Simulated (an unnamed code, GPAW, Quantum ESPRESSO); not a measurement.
# Simulated XPS, UPS and emission spectra of NaScSe2, part 9 of 9

Wanted: projected DOS of NaScSe2, weighted into photoemission and X-ray emission spectra, at several levels of theory.

unnamed code, Quantum ESPRESSO 7.5 and GPAW 26.7.0; DFT, PBE, plane-wave PAW, default files, scalar-relativistic (the session's first sound run).

So far. Step 6 (Quantum ESPRESSO: self-consistent run): At this level the gap is 1.26 eV on the k-mesh of the self-consistent run, which can miss the band edges. Step 9 (Quantum ESPRESSO: bands): On this path the gap is indirect, 1.26 eV, with the valence top at Γ and the conduction bottom at F. The least direct gap is 1.93 eV.

## 12. Other settings: basis.xc_grid = 1 and accuracy = "medium"

This step: DFT, PBE, plane-wave PAW, default files, scalar-relativistic; changed: basis.xc_grid = 1, accuracy = "medium" (unnamed code).

Some settings are changed to see whether the read-outs move.

Input file input.yaml:

```yaml
crystal:
  lattice:
    - [1.9595499654, 1.1313467, 6.90267]
    - [-1.9595499654, 1.1313467, 6.90267]
    - [0.0, -2.2626934, 6.90267]
  atoms:
    - { symbol: Se, position: [0.76042, 0.76042, 0.76042] }
    - { symbol: Se, position: [0.23958, 0.23958, 0.23958] }
    - { symbol: Sc, position: [0.5, 0.5, 0.5] }
    - { symbol: Na, position: [0.0, 0.0, 0.0] }
kpoints:
  mp_grid: { grid: [8, 8, 8] }
scf:
  occupations: { method: fermi_dirac, width: 0.02 }
  n_extra_bands: 12
hamiltonian:
  xc: pbe
  pseudopotentials: { kind: paw }
output:
  forces: true
  stress: true
  dos:
    projected: true
    de: 0.05
    e_range: [-28, 12]
    nscf_kmesh: { grid: [14, 14, 14] }
basis:
  xc_grid: 1
accuracy: medium
```

Launch:

```console
> dft run input.yaml --threads 2 --pin off --max-ram 6144MiB --backend cpu --events-out ev --progress --plain --runs-dir out
```

Numbers of over 12 decimals in the logs are rounded to 6 here.

What it wrote:

```text
[...]
Crystal: 4 atoms, lattice volume = 91.816 Å³
Basis set: ecut = 420 eV, 1799 PW (Γ), FFT grids on a1−a3, a2−a3, a3
Bands: 38, of which v1, the nominal top of the filled ones, is band 26 counted from 1 (25 counted from 0)
Symmetry: 12 space group operations
[...]
k-points: 65 of 512
[...]
SCF iter   1: F=—  HF=-14566.740655 eV  |F-HF|=—  |Δ(HF+E_count)|=         —  Δρ=6.55e-4  dr2=3.36e-4  ethr=1.77e-3  ⟨swp⟩=5.9  Hψ=9563  notcnv=0  defer=6
[...]
SCF iter   6: F=-14566.741146 eV  HF=-14566.741146 eV  |F-HF|=2.52e-8  |Δ(HF+E_count)|=   1.77e-7  Δρ=7.46e-6  dr2=5.13e-8  ethr=1.92e-10  ⟨swp⟩=6.5  Hψ=10874  notcnv=0
SCF 1 converged in 6 iterations: F = -14566.741146 eV  dr2 = 5.13e-8
[...]
SCF converged after 6 iterations
Free energy (F): -14566.741146 eV
[...]
Internal energy: -14566.741146 eV  (E = F + TS)
E sigma→0 (E₀):  -14566.741146 eV
Fermi energy:    7.877757 eV
[...]
--- Forces (eV/Å), atoms counted from 1 ---
  atom   1  Se    -0.00000000     0.00000000    -0.06206125
  atom   2  Se     0.00000000    -0.00000000     0.06206125
  atom   3  Sc     0.00000000     0.00000000     0.00000000
  atom   4  Na    -0.00000000     0.00000000     0.00000000
  max |Σ_I F_I| component: 2.89e-19 eV/Å
--- Stress (GPa, compression-positive) ---
        0.988526       0.000000      -0.000000
        0.000000       0.988526       0.000000
       -0.000000       0.000000       1.033841
  P = ⅓ Tr σ = 1.0036 GPa (10.036 kbar)
--- Band table (eV; the first three rows and the last of 65) ---
  k-point 0: bands = [... 22 lower, 5.5022, 6.8015, 7.2414, 7.2414, 9.1753, 9.1753, 9.3955, 10.6907, ... 8 higher]
  k-point 1: bands = [... 22 lower, 5.5212, 6.3456, 6.8839, 6.9513, 9.1756, 9.4536, 9.5303, 10.6572, ... 8 higher]
  k-point 2: bands = [... 22 lower, 4.9924, 5.5511, 6.4742, 6.5649, 8.9995, 9.8283, 9.8667, 10.5636, ... 8 higher]
  k-point 64: bands = [... 22 lower, 5.5419, 5.5419, 7.1435, 7.1435, 9.1841, 9.1841, 9.5581, 11.2997, ... 8 higher]
```

It took 24 s on 2 threads of Arm Neoverse V1, shared host; peak memory 0.72 GiB; 47 s of CPU time.

This step gave:

```yaml
free_energy: -14566.7411 eV
fermi_energy: 7.878 eV
pressure: 1.004 GPa
gap_on_the_k_mesh: 1.270 eV
share_of_occupied_states_in_no_projected_shell: 0.0052 of the occupied states in the window
```

The DOS has structure finer than the step of the table below, so its rows give means over 1 eV, whole bins alone (the curve runs from -24.7 to 8.51 eV). Peaks (eV: height): total -23.2: 60, -11.7: 15.7, -1.7: 11.3, 2.8: 10.1; Se 4p -3.2: 5.70, -1.7: 8.41, 3.9: 1.37; Se 4s -11.7: 14.3; Sc 3d -1.7: 2.71, 2.0: 4.04, 2.8: 9.19, 3.9: 3.81; Sc 4s -3.4: 0.315, 6.1: 0.325, 7.2: 0.300, 8.1: 0.362.

* holds the states left over by the projection beside any projected weight of its own, shared among the starred shells. The DOS by E, zero at the valence-band maximum; means over each step; 7 of 9 lines; values in states/eV/cell:

| E (eV) | total | Se 4p | Se 4s | Sc 3d | Sc 4s | Na 3s | Sc 4p* |
| --- | --- | --- | --- | --- | --- | --- | --- |
| -24 | 0 | 0 | 0 | 0 | 0 | 0 | 0 |
| -23 | 6.00 | 0.00716 | 0.00133 | 3.8e-4 | 6.8e-4 | 0.00118 | 2.4e-5 |
| -22 | 0 | 0 | 0 | 0 | 0 | 0 | 0 |
| -21 | 0 | 0 | 0 | 0 | 0 | 0 | 0 |
| -20 | 0 | 0 | 0 | 0 | 0 | 0 | 0 |
| -19 | 0 | 0 | 0 | 0 | 0 | 0 | 0 |
| -18 | 0 | 0 | 0 | 0 | 0 | 0 | 0 |
| -17 | 0 | 0 | 0 | 0 | 0 | 0 | 0 |
| -16 | 0 | 0 | 0 | 0 | 0 | 0 | 0 |
| -15 | 0 | 0 | 0 | 0 | 0 | 0 | 0 |
| -14 | 0 | 0 | 0 | 0 | 0 | 0 | 0 |
| -13 | 0.0645 | 3.3e-4 | 0.0426 | 6.5e-5 | 0.0155 | 0.00595 | 5.1e-5 |
| -12 | 3.91 | 0.0169 | 3.39 | 0.158 | 0.198 | 0.122 | 0.0162 |
| -11 | 0.0288 | 5.3e-5 | 0.0265 | 0.00193 | 2.7e-5 | 1.4e-4 | 1.1e-4 |
| -10 | 0 | 0 | 0 | 0 | 0 | 0 | 0 |
| -9 | 0 | 0 | 0 | 0 | 0 | 0 | 0 |
| -8 | 0 | 0 | 0 | 0 | 0 | 0 | 0 |
| -7 | 0 | 0 | 0 | 0 | 0 | 0 | 0 |
| -6 | 0 | 0 | 0 | 0 | 0 | 0 | 0 |
| -5 | 0 | 0 | 0 | 0 | 0 | 0 | 0 |
| -4 | 0.959 | 0.693 | 0.0123 | 0.107 | 0.104 | 0.0389 | 0.00211 |
| -3 | 3.19 | 2.54 | 0.0511 | 0.316 | 0.137 | 0.109 | 0.0266 |
| -2 | 4.68 | 3.67 | 0.0268 | 0.853 | 0.0334 | 0.0400 | 0.0334 |
| -1 | 2.85 | 2.52 | 0.0175 | 0.227 | 0.0108 | 0.0198 | 0.0269 |
| 0 | 0.320 | 0.298 | 7.1e-4 | 0.0161 | 7.8e-4 | 4.9e-4 | 0.00208 |
| 1 | 0.148 | 0.0110 | 6.3e-4 | 0.123 | 0.00202 | 0.00346 | 0.00356 |
| 2 | 2.83 | 0.228 | 0.0134 | 2.43 | 0.0278 | 0.0538 | 0.0394 |
| 3 | 4.11 | 0.350 | 0.0764 | 3.39 | 0.0374 | 0.164 | 0.0429 |
| 4 | 2.98 | 0.646 | 0.120 | 1.89 | 0.0185 | 0.103 | 0.104 |
| 5 | 1.09 | 0.114 | 0.0558 | 0.0811 | 0.128 | 0.330 | 0.191 |
| 6 | 2.44 | 0.218 | 0.0587 | 0.109 | 0.267 | 0.409 | 0.688 |
| 7 | 2.60 | 0.149 | 0.0282 | 0.0869 | 0.233 | 0.208 | 0.947 |
| 8 | 2.98 | 0.128 | 0.0207 | 0.0523 | 0.245 | 0.0906 | 1.22 |

This run's widths, added to any smearing of the DOS itself: Gaussian 0.1 eV, Lorentzian 0.05 eV plus 0.05 an eV of depth. The intensity by binding energy, zero at the valence-band maximum; values in % of the maximum within 13 eV:

| binding energy (eV) | 21.2 eV | 40.8 eV | 1486.7 eV | 9251.7 eV |
| --- | --- | --- | --- | --- |
| 0 | 2.39 | 1.43 | 3.03 | 1.31 |
| 2 | 57.0 | 51.2 | 60.5 | 25.1 |
| 4 | 9.71 | 7.59 | 11.7 | 5.27 |
| 6 | 0.347 | 0.391 | 0.736 | 0.547 |
| 8 | 0.128 | 0.313 | 0.872 | 0.926 |
| 10 | 0.0670 | 0.704 | 3.13 | 3.87 |
| 12 | - | 9.05 | 55.5 | 70.9 |
| 14 | - | 0.620 | 2.23 | 2.65 |
| 16 | - | 0.553 | 0.817 | 0.734 |
| 18 | - | 0.904 | 0.730 | 0.363 |
| 20 | - | 2.23 | 1.34 | 0.274 |
| 22 | - | 12.8 | 6.99 | 0.607 |
| 24 | - | 24.1 | 13.1 | 0.997 |

Spectra as before, but with a recipe of its own (widths, and in some runs the light), which changes peak heights and what is resolved: Gaussian 0.1 eV, Lorentzian 0.05 eV plus 0.05 times the binding energy, linear light, analyser at 54.7°, Fermi edge at 77 K; some photon energies differ too.

The two runs compared:

| quantity | this run | base run | difference |
| --- | --- | --- | --- |
| gap on the k-mesh (eV) | 1.2695 | 1.2695 | 9.0e-6 |

The gap on the k-mesh moves by 0.00 eV at most against the base run, so this change doesn't matter for them.

## 13. The programs side by side

Each program ran the same cell and functional with its own potentials and basis. Levels are from each run's zero of energy. The LCAO run uses a double-zeta polarised basis, which isn't converged: its levels can miss those of plane waves by tenths of an eV or more, filled ones included.

| quantity | unnamed code | QE | GPAW | GPAW LCAO |
| --- | --- | --- | --- | --- |
| gap on the path (eV) | 1.27 | 1.26 | 1.27 | 1.25 |

## 14. What came out

* least gap on the mesh and the path: 1.27 eV
* strongest listed peak within 13 eV of the zero, at 1486.7 eV: 1.7 eV binding, mostly Se 4p
* strongest listed peak within 13 eV of the zero, at 21.2 eV: 1.7 eV binding, mostly Se 4p
* Sc 3d centre of the filled part: -3.04 eV (1.7 states an atom)
* PBE (30 s on 2 threads): gap 1.27 eV, highest Al Kα peak within 13 eV at 1.7 eV (Se 4p)
* spin–orbit (7.7 min on 2 threads): gap 1.13 eV, highest Al Kα peak within 13 eV at 11.8 eV (Se 4s)
* LDA (29 s on 2 threads): gap 1.15 eV, highest Al Kα peak within 13 eV at 1.7 eV (Se 4p)
* coarse-dos (11 s on 2 threads): gap 1.27 eV on a coarse mesh, an upper bound, highest Al Kα peak within 13 eV at 1.7 eV (Se 4p)
* qe: gap 1.26 eV, highest Al Kα peak within 13 eV at 1.7 eV (Se 4p)
* other settings (24 s on 2 threads): gap 1.27 eV, highest Al Kα peak within 13 eV at 1.7 eV (Se 4p)

In words: NaScSe2 is an insulator or semiconductor at the base level (gap 1.27 eV), and its valence spectrum changes with photon energy as the shells' cross sections do. At 21.2 eV the valence spectrum has its highest listed peaks within 10.2 eV at 1.7 eV (Se 4p) and 3.2 eV (Se 4p). At 1486.7 eV the valence spectrum has its highest listed peaks within 13 eV at 1.7 eV (Se 4p), 3.2 eV (Se 4p) and 11.7 eV (Se 4s). The shell named is the one with most of the intensity, cross sections included, not always the one with most states there. In the main run, from 1486.7 eV towards hard X-rays the Se 4s share grows by 28 points, as its cross section falls more slowly with photon energy than those of the shells it gains on. With spin-orbit coupling on, the gap on the path moves from 1.27 to 1.13 eV. With LDA, the gap on the path moves from 1.27 to 1.15 eV. With coarser mesh for the DOS, the gap stays within 0.02 eV. The plane-wave programs agree on the gap on the path to 0.01 eV. At 21.2 eV the area is led by Se 4p (90 %), at 5950 eV by Se 4s (62 %), a shell that the model's window at 21.2 eV leaves out. These are Kohn–Sham levels; self-energy shifts and satellites are missing. Each run has its own recipe for the spectra (widths, photon energies, in some runs the light), so peak heights and places can differ between runs for that reason too. Semilocal Kohn–Sham gaps are too small as a rule.

[Logs are printed without paths, hosts, clocks, repeated set-up lines and the standing remarks that a program may print on its own settings, such as how far it seeks lower states.]

[Hosts, paths, dates, database ids (printed as entryN), source tags and the programs' standing remarks are cut or masked in the printed files.]

[Maps of the electrostatic potential energy from the unnamed code leave out the sawtooth potential of an applied field or a dipole correction, so their vacuum need not be flat; work functions include it.]

[Peak lists hold at most the 14 tallest peaks of each spectrum; further lines can be left out.]
